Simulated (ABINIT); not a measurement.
# CsBr (Fm-3m): G0W0 with ABINIT, start to end, part 2 of 2

How does a plane-wave GW calculation on CsBr (Fm-3m) run from the first input to the gap?

ABINIT 10.8.3.22 (patched build); LDA and many-body steps on it, plane waves. Known limits of the many-body steps: not at the basis limit; no spin-orbit coupling; coarse k mesh.

So far. Step 2 (Ground state): The gap is direct, at Γ. Step 3 (Bands along the symmetry lines): The gap is 3.939 eV, as in the run before at this level.

## (4) Empty states on the mesh, 2×2×2 mesh, 60 bands

Level of this step: DFT, LDA, plane waves, norm-conserving pseudopotentials (ABINIT).

The sums over transitions need many empty states on a uniform mesh; this step solves for them.

Contents of run.abi:

```
acell 3*1.0 Angstrom
rprim 
  -0.000000000000 3.661035059300 3.661035059300
  3.661035059300 -0.000000000000 3.661035059300
  3.661035059300 3.661035059300 -0.000000000000
ntypat 2
znucl 55 35
natom 2
typat 1 2
xred 
  0.000000000000 0.000000000000 0.000000000000
  0.500000000000 0.500000000000 0.500000000000
pp_dirpath "pseudos"
pseudos "Cs.upf, Br.upf"
ecut 18
ngkpt 2 2 2
nshiftk 1
shiftk 0 0 0
kptopt 1
chksymbreak 0
iscf -2
irdden 1
istwfk *1
nband 60
nbdbuf 4
tolwfr 1e-09
nstep 60
prtvol 0
indata_prefix "in"
outdata_prefix "out"
tmpdata_prefix "tmp"
```

Launch:

```sh
$ abinit run.abi > log
```

Numbers of over 12 decimals in the logs are rounded to 6 here.

The program printed:

```text
.Version 10.8.3.22 of ABINIT. v10.8.2 released Aug 2026.

 Symmetries : space group Fm -3 m (#225); Bravais cF (face-center cubic)
[... echo of the input left out ...]
== DATASET  1 ==================================================================
-   mpi_nproc: 1, omp_nthreads: -1 (-1 if OMP is not activated)

--- !DatasetInfo
iteration_state: {dtset: 1, }
dimensions: {natom: 2, nkpt: 3, mband: 60, nsppol: 1, nspinor: 1, nspden: 1, mpw: 2450, }
cutoff_energies: {ecut:  18.0, pawecutdg:  -1.0, }
electrons: {nelect:   1.60000000E+01, charge:   0.00000000E+00, occopt:   1.00000000E+00, tsmear:   1.00000000E-02, }

 Real(R)+Recip(G) space primitive vectors, cartesian coordinates (Bohr,Bohr^-1):
 R(1)=  0.0000000  6.9183536  6.9183536  G(1)= -0.0722715  0.0722715  0.0722715
 R(2)=  6.9183536  0.0000000  6.9183536  G(2)=  0.0722715 -0.0722715  0.0722715
 R(3)=  6.9183536  6.9183536  0.0000000  G(3)=  0.0722715  0.0722715 -0.0722715
 Unit cell volume ucvol=  6.6227485E+02 bohr^3
 Angles (23,13,12)=  6.00000000E+01  6.00000000E+01  6.00000000E+01 degrees

 getcut: wavevector=  0.0000  0.0000  0.0000  ngfft=  40  40  40
         ecut(hartree)=     18.000   => boxcut(ratio)=   2.14063

--- Pseudopotential description ------------------------------------------------
- Cs Generated using ONCVPSP code by D. R. Hamann
- 55.00000   9.00000  201201                  znucl, zion, pspdat
12 -1012 3 -1 2328                            pspcod,pspxc,lmax,lloc,mmax
     nproj     2     2     2     2
  pspatm : epsatm=   21.68725381
         --- l  ekb(1:nproj) -->
             0    6.247599    0.778427
             1    6.343167    0.797067
             2    3.778962    0.917083
[...]
pspatm: atomic psp has been read  and splines computed

- Br Generated using ONCVPSP code by D. R. Hamann
- 35.00000   7.00000  180309                  znucl, zion, pspdat
12 -1012 2 -1 1084                            pspcod,pspxc,lmax,lloc,mmax
     nproj     2     2     2     0
  pspatm : epsatm=   10.24179696
         --- l  ekb(1:nproj) -->
[...]
pspatm: atomic psp has been read  and splines computed

--------------------------------------------------------------------------------

================================================================================
 prteigrs : about to open file out_EIG
 Non-SCF case, kpt    1 (  0.00000  0.00000  0.00000), residuals and eigenvalues=
  6.01E-10  6.62E-10  2.08E-10  3.64E-10  9.02E-10  2.12E-10  5.19E-10  8.89E-10
  3.25E-10  2.95E-10  4.15E-10  6.01E-10  2.30E-10  9.67E-10  3.49E-10  1.90E-10
  5.28E-10  8.45E-10  2.13E-10  3.11E-10  4.19E-10  1.88E-10  5.97E-10  8.64E-10
[...]
1.03E-09  4.26E-09  1.31E-05  8.63E-10
 -7.2975E-01 -4.6150E-01 -2.4050E-01 -2.4050E-01 -2.4050E-01 -1.6920E-02
 -1.6920E-02 -1.6920E-02  1.2785E-01  2.1363E-01  2.1363E-01  2.1363E-01
  2.4385E-01  2.4385E-01  3.2894E-01  5.2427E-01  5.2427E-01  5.2427E-01
[...]
1.0580E+00  1.0838E+00  1.0838E+00  1.0838E+00  1.0905E+00  1.1315E+00
  1.1315E+00  1.1315E+00  1.1414E+00  1.1414E+00  1.1415E+00  1.1472E+00
 prteigrs : prtvol=0 or 1, do not print more k-points.

--- !ResultsGS
iteration_state: {dtset: 1, }
comment   : Summary of ground state results
lattice_vectors:
- [ -0.0000000,   6.9183536,   6.9183536, ]
- [  6.9183536,  -0.0000000,   6.9183536, ]
- [  6.9183536,   6.9183536,  -0.0000000, ]
lattice_lengths: [   9.78403,    9.78403,    9.78403, ]
lattice_angles: [ 60.000,  60.000,  60.000, ] # degrees, (23, 13, 12)
lattice_volume:   6.6227485E+02
convergence: {deltae:  0.000E+00, res2:  0.000E+00, residm:  9.888E-10, diffor:  0.000E+00, }
etotal    :  -3.93504621E+01
entropy   :   0.00000000E+00
fermie    :  -1.69195381E-02
cartesian_stress_tensor: null
pressure_GPa: null
xred      :
- [  0.0000E+00,   0.0000E+00,   0.0000E+00, Cs]
- [  5.0000E-01,   5.0000E-01,   5.0000E-01, Br]
cartesian_forces: null
force_length_stats: {min: null, max: null, mean: null, }

 Integrated electronic density in atomic spheres:
 ------------------------------------------------
 Atom  Sphere_radius  Integrated_density
[...]
================================================================================

 ----iterations are completed or convergence reached----

 Mean square residual over all n,k,spin=   51.422E-11; max=  98.882E-11
 reduced coordinates (array xred) for    2 atoms
       0.000000000000      0.000000000000      0.000000000000
       0.500000000000      0.500000000000      0.500000000000

 cartesian coordinates (angstrom) at end:
    1      0.000000     0.000000     0.000000
    2      3.661035     3.661035     3.661035
 length scales=  1.889726125908  1.889726125908  1.889726125908 bohr
              =  1.000000000000  1.000000000000  1.000000000000 angstroms
 prteigrs : about to open file out_EIG
 Eigenvalues (hartree) for nkpt=   3  k points:
 kpt#   1, nband= 60, wtk=  0.12500, kpt=  0.0000  0.0000  0.0000 (reduced coord)
[...]
0.87581    0.87581    0.87581    1.04435    1.04435    1.04435    1.05801    1.05801
   1.05801    1.08383    1.08383    1.08383    1.09055    1.13151    1.13151    1.13151
   1.14143    1.14143    1.14154    1.14724
 prteigrs : prtvol=0 or 1, do not print more k-points.

== END DATASET(S) ==============================================================
================================================================================

 -outvars: echo values of variables after computation  --------
            nband          60
             nkpt           3
          spgroup         225
 [... the other variables as echoed above ...]

 Calculation completed.
```

The job ended after 14 s (1 MPI rank of Arm Neoverse V2, shared host; peak memory 0.06 GiB).

Numbers from this step:

- gap: 3.939 eV
- k of the valence top: 0, 0, 0
- k of the conduction bottom: 0, 0, 0
- least direct gap: 3.939 eV
- k points computed: 3
- lowest point of the top converged band, above the valence top: 31.25 eV

On this mesh the gap is 3.939 eV.

## (5) Screening, 2×2×2 mesh, 56 bands, screening to 98 eV

The RPA dielectric matrix is built and inverted for each q.

This step: RPA screening on LDA, plane waves, norm-conserving pseudopotentials.

run.abi, as its differences from that of step 4:

```diff
@@ -20,10 +20,11 @@
 chksymbreak 0
-iscf -2
-irdden 1
 istwfk *1
-nband 60
-nbdbuf 4
-tolwfr 1e-09
-nstep 60
-prtvol 0
+occopt 1
+irdwfk 1
+optdriver 3
+nband 56
+ecuteps 3.6
+inclvkb 2
+awtr 1
+symchi 1
 indata_prefix "in"
```

Launch:

```sh
$ abinit run.abi > log
```

The program printed:

```text
.Version 10.8.3.22 of ABINIT. v10.8.2 released Aug 2026.

 Symmetries : space group Fm -3 m (#225); Bravais cF (face-center cubic)
[... echo of the input left out ...]
== DATASET  1 ==================================================================
-   mpi_nproc: 1, omp_nthreads: -1 (-1 if OMP is not activated)

--- !DatasetInfo
iteration_state: {dtset: 1, }
dimensions: {natom: 2, nkpt: 3, mband: 56, nsppol: 1, nspinor: 1, nspden: 1, mpw: 2450, }
cutoff_energies: {ecut:  18.0, pawecutdg:  -1.0, }
electrons: {nelect:   1.60000000E+01, charge:   0.00000000E+00, occopt:   1.00000000E+00, tsmear:   1.00000000E-02, }

 SCREENING: Calculation of the susceptibility and dielectric matrices

 Based on a program developped by R.W. Godby, V. Olevano, G. Onida, and L. Reining.
 Incorporated in ABINIT by V. Olevano, G.-M. Rignanese, and M. Torrent.
.Using double precision arithmetic ; gwpc =  8

[... cell and pseudopotentials left out ...]
--------------------------------------------------------------------------------

 ==== K-mesh for the wavefunctions ====
 Number of points in the irreducible wedge :     3
[... list of points left out ...]
 Together with 48 symmetry operations and time-reversal symmetry
 yields     8 points in the full Brillouin Zone.

 ==== Q-mesh for the screening function ====
 Number of points in the irreducible wedge :     3
[... list of points left out ...]
 Together with 48 symmetry operations and time-reversal symmetry
 yields     8 points in the full Brillouin Zone.

 setmesh: FFT mesh size selected  =    27x   27x   27
          total number of points  =        19683

 vcoul_init : cutoff-mode = AUXILIARY_FUNCTION
 q-points for optical limit:   1
     1)      0.000010    0.000020    0.000030

- screening: taking advantage of time-reversal symmetry
- Maximum band index for partially occupied states nbvw = 8
- Remaining bands to be divided among processors   nbcw = 48
- Number of bands treated by each node ~48

 Number of electrons calculated from density =   16.0000; Expected =   16.0000
 average of density, n =  0.024159
 r_s =    2.1459
 omega_plasma =   14.9933 [eV]

 calculating chi0 at frequencies [eV] :
  1    0.000000E+00    0.000000E+00
  2    0.000000E+00    1.499327E+01

--------------------------------------------------------------------------------
  q-point number  1        q = ( 0.000000, 0.000000, 0.000000) [r.l.u.]
--------------------------------------------------------------------------------
[... chi0 elements left out ...]
 For q-point:  0.000010 0.000020 0.000030
  dielectric constant =   2.6921
  dielectric constant without local fields =   3.2247

  Average fulfillment of the sum rule on Im[epsilon] for q-point    1 :     66.49  [%]
[... wings left out ...]
  q-point number  2        q = ( 0.500000, 0.000000, 0.000000) [r.l.u.]
--------------------------------------------------------------------------------
[... chi0 elements left out ...]
  Average fulfillment of the sum rule on Im[epsilon] for q-point    2 :     79.45  [%]

 [... 1 further q-points ...]
```

It took 4.1 s on 1 MPI rank; peak memory 0.12 GiB.

Numbers from this step:

```
ε∞ with local fields, on this mesh, along the program's q direction : 2.692
the same without local fields                                       : 3.225
plasma frequency                                                    : 14.99 eV
plane waves in the screening matrix                                 : 181
```

Local fields lower ε∞ by 17 %. On a Γ-centred mesh this coarse the value itself is usually too large, while a short band sum pulls it down.

## (6) Self-energy, 2×2×2 mesh, 56 bands, screening to 98 eV

The self-energy is evaluated for the states that the input lists, and the levels follow from it, in one-shot runs by the linearised quasiparticle equation.

This step: G0W0 on LDA, plane waves, norm-conserving pseudopotentials.

run.abi, as its differences from that of step 5:

```diff
@@ -23,8 +23,15 @@
 irdwfk 1
-optdriver 3
+optdriver 4
 nband 56
+gwcalctyp 0
+ecutsigx 18
+symsigma 1
+nkptgw 1
+kptgw 
+  0.0000000000 0.0000000000 0.0000000000
+bdgw 
+  6 12
 ecuteps 3.6
-inclvkb 2
-awtr 1
-symchi 1
+irdscr 1
+ppmodel 1
 indata_prefix "in"
```

Launch:

```sh
$ abinit run.abi > log
```

The program printed:

```text
.Version 10.8.3.22 of ABINIT. v10.8.2 released Aug 2026.

 Symmetries : space group Fm -3 m (#225); Bravais cF (face-center cubic)
[... echo of the input left out ...]
== DATASET  1 ==================================================================
-   mpi_nproc: 1, omp_nthreads: -1 (-1 if OMP is not activated)

--- !DatasetInfo
iteration_state: {dtset: 1, }
dimensions: {natom: 2, nkpt: 3, mband: 56, nsppol: 1, nspinor: 1, nspden: 1, mpw: 2450, }
cutoff_energies: {ecut:  18.0, pawecutdg:  -1.0, }
electrons: {nelect:   1.60000000E+01, charge:   0.00000000E+00, occopt:   1.00000000E+00, tsmear:   1.00000000E-02, }

 SIGMA: Calculation of the GW corrections

 Based on a program developped by R.W. Godby, V. Olevano, G. Onida, and L. Reining.
 Incorporated in ABINIT by V. Olevano, G.-M. Rignanese, and M. Torrent.
.Using double precision arithmetic ; gwpc =  8

[... cell and pseudopotentials left out ...]
--------------------------------------------------------------------------------

 ==== K-mesh for the wavefunctions ====
 Number of points in the irreducible wedge :     3
[... list of points left out ...]
 Together with 48 symmetry operations and time-reversal symmetry
 yields     8 points in the full Brillouin Zone.

 ==== Q-mesh for screening function ====
 Number of points in the irreducible wedge :     3
[... list of points left out ...]
 Together with 48 symmetry operations and time-reversal symmetry
 yields     8 points in the full Brillouin Zone.

 vcoul_init : cutoff-mode = AUXILIARY_FUNCTION
 q-points for optical limit:   1
     1)      0.000010    0.000020    0.000030
 setmesh: FFT mesh size selected  =    40x   40x   40
          total number of points  =        64000

 Number of electrons calculated from density =   16.0000; Expected =   16.0000
 average of density, n =  0.024159
 r_s =    2.1459
 omega_plasma =   14.9933 [eV]

 === KS Band Gaps ===
  >>>> For spin  1
   Minimum direct gap =   3.9395 [eV], located at k-point      :   0.0000  0.0000  0.0000
   Fundamental gap    =   3.9395 [eV], Top of valence bands at :   0.0000  0.0000  0.0000
                                       Bottom of conduction at :   0.0000  0.0000  0.0000
 SIGMA fundamental parameters:
 PLASMON POLE MODEL  1
 number of plane-waves for SigmaX                 2421
 number of plane-waves for SigmaC and W            181
 number of plane-waves for wavefunctions          2421
 number of bands                                    56
 number of independent spin polarizations            1
 number of spinorial components                      1
 number of k-points in IBZ                           3
 number of q-points in IBZ                           3
 number of symmetry operations                      48
 number of k-points in BZ                            8
 number of q-points in BZ                            8
 number of frequencies for dSigma/dE                 9
 frequency step for dSigma/dE [eV]                0.25
 number of omega for Sigma on real axis              0
 max omega for Sigma on real axis  [eV]           0.00
 zcut for avoiding poles [eV]                     0.10

 EPSILON^-1 parameters (SCR file):
 dimension of the eps^-1 matrix on file            181
 dimension of the eps^-1 matrix used               181
 number of plane-waves for wavefunctions          2421
 number of bands                                    56
 number of q-points in IBZ                           3
 number of frequencies                               2
 number of real frequencies                          1
 number of imag frequencies                          1

 matrix elements of self-energy operator (all in [eV])

 Perturbative Calculation

--- !SelfEnergy_ee
iteration_state: {dtset: 1, }
kpoint     : [   0.000,    0.000,    0.000, ]
spin       : 1
KS_gap     :    3.939
QP_gap     :    6.133
Delta_QP_KS:    2.193
data: !SigmaeeData |
     Band     E0 <VxcDFT>   SigX SigC(E0)      Z dSigC/dE  Sig(E)    E-E0       E
        6  -0.460 -12.366 -15.784   2.277   0.813  -0.231 -13.293  -0.927  -1.388
        7  -0.460 -12.366 -15.784   2.277   0.813  -0.231 -13.293  -0.927  -1.388
        8  -0.460 -12.366 -15.784   2.277   0.813  -0.231 -13.293  -0.927  -1.388
        9   3.479  -6.429  -2.418  -2.546   0.864  -0.157  -5.163   1.266   4.745
       10   5.813  -7.333  -2.997  -2.559   0.857  -0.167  -5.811   1.522   7.336
       11   5.813  -7.333  -2.997  -2.559   0.857  -0.167  -5.811   1.522   7.336
       12   5.813  -7.333  -2.997  -2.559   0.857  -0.167  -5.811   1.522   7.336

== END DATASET(S) ==============================================================
================================================================================

 -outvars: echo values of variables after computation  --------
           etotal      0.0000000000E+00
            nband          56
             nkpt           3
          spgroup         225
 [... the other variables as echoed above ...]

 Calculation completed.
```

Run time: 3.6 s. Hardware: 1 MPI rank; peak memory 0.13 GiB.

This step gave:

```yaml
g0w0_gap_on_the_points_computed: 6.133 eV
starting_gap_on_the_mesh: 3.939 eV
k_of_the_valence_top: 0, 0, 0
k_of_the_conduction_bottom: 0, 0, 0
z_at_the_valence_top: 0.813
z_at_the_conduction_bottom: 0.864
least_direct_g0w0_gap_on_the_computed_points: 6.133 eV
```

The gap on the mesh goes from 3.94 eV to 6.13 eV, a correction of +2.19 eV.

Limits: finite bands, cutoff and mesh; no spin-orbit coupling; coarse k mesh. v1 is the top filled band, c1 the lowest empty one. The levels before and after the correction (eV, zero at the valence-band top of each column):

```tsv
	conduction bottom	valence top
Kohn-Sham	3.94	0.00
G0W0	6.13	0.00
```

```tsv
	level	energy (eV)
Kohn-Sham	Γ v3-v1	0.000
Kohn-Sham	Γ c1	3.939
Kohn-Sham	Γ c2-c4	6.274
G0W0	Γ v3-v1	0.000
G0W0	Γ c1	6.133
G0W0	Γ c2-c4	8.724
```

## (7) Where the time went

Times are wall times on 1 MPI rank of Arm Neoverse V2, shared host, good to a factor of about two.

```tsv
step	time	share	memory (GiB)
ground state	15 s	22 %	0.07
bands along the symmetry lines	32 s	46 %	0.09
empty states on the mesh	14 s	20 %	0.06
screening	4.1 s	6 %	0.12
self-energy	3.6 s	5 %	0.13
```

## (8) Outcome

```
LDA gap              : 3.94 eV, direct
G0W0 gap on the mesh : 6.13 eV
GW settings          : 2×2×2 mesh, 56 bands, screening to 98 eV, Godby-Needs plasmon pole
known limits         : not at the basis limit; no spin-orbit coupling; coarse k mesh
```

**Reading.** G0W0 moves the gap on the mesh from 3.94 eV to 6.13 eV (+2.19 eV), with Z of 0.81 and 0.86 at the edges. Local fields lower the RPA ε∞ on this mesh from 3.22 to 2.69; a Γ-centred mesh this coarse tends to raise both, most where the direct gap is narrow, while a short band sum lowers them. Only 1 of the mesh's irreducible points was corrected, so a valley elsewhere could overtake. The dearest step here is «bands along the symmetry lines». Bands and cutoff are finite, so the gap is not at the basis limit. The miss can reach some tenths of an eV and take either sign; the mesh is an error of its own. In the G0W0 run levels were corrected at 1 k point alone, so a gap called «on the mesh» is the least over those, and an edge elsewhere would be missed. The 2×2×2 mesh is coarse for this cell, which bears on the long-range parts of exchange and screening. The many-body steps are scalar-relativistic: spin-orbit coupling is not in them.

[Paths, hosts, dates, memory and timing lines, banners, echoed tables and standing remarks are left out of the program output.]

[Logs are printed without paths, hosts, clocks, repeated set-up lines and the standing remarks that a program may print on its own settings, such as how far it seeks lower states.]

[Runs of the session that timed out or met a known fault of the program may be left out.]

[Hosts, paths, dates, database ids (printed as entryN), source tags and the programs' standing remarks are cut or masked in the printed files.]

[G0W0 gaps are taken among the corrected bands and points alone; a level outside them can change the order at an edge.]

[Where the unnamed code stands beside ABINIT at settings called matched, ABINIT's density can come from a denser mesh and the files from another edition; pairs whose starting gaps differed by over 0.03 eV were left out, so agreement reads better than it is.]
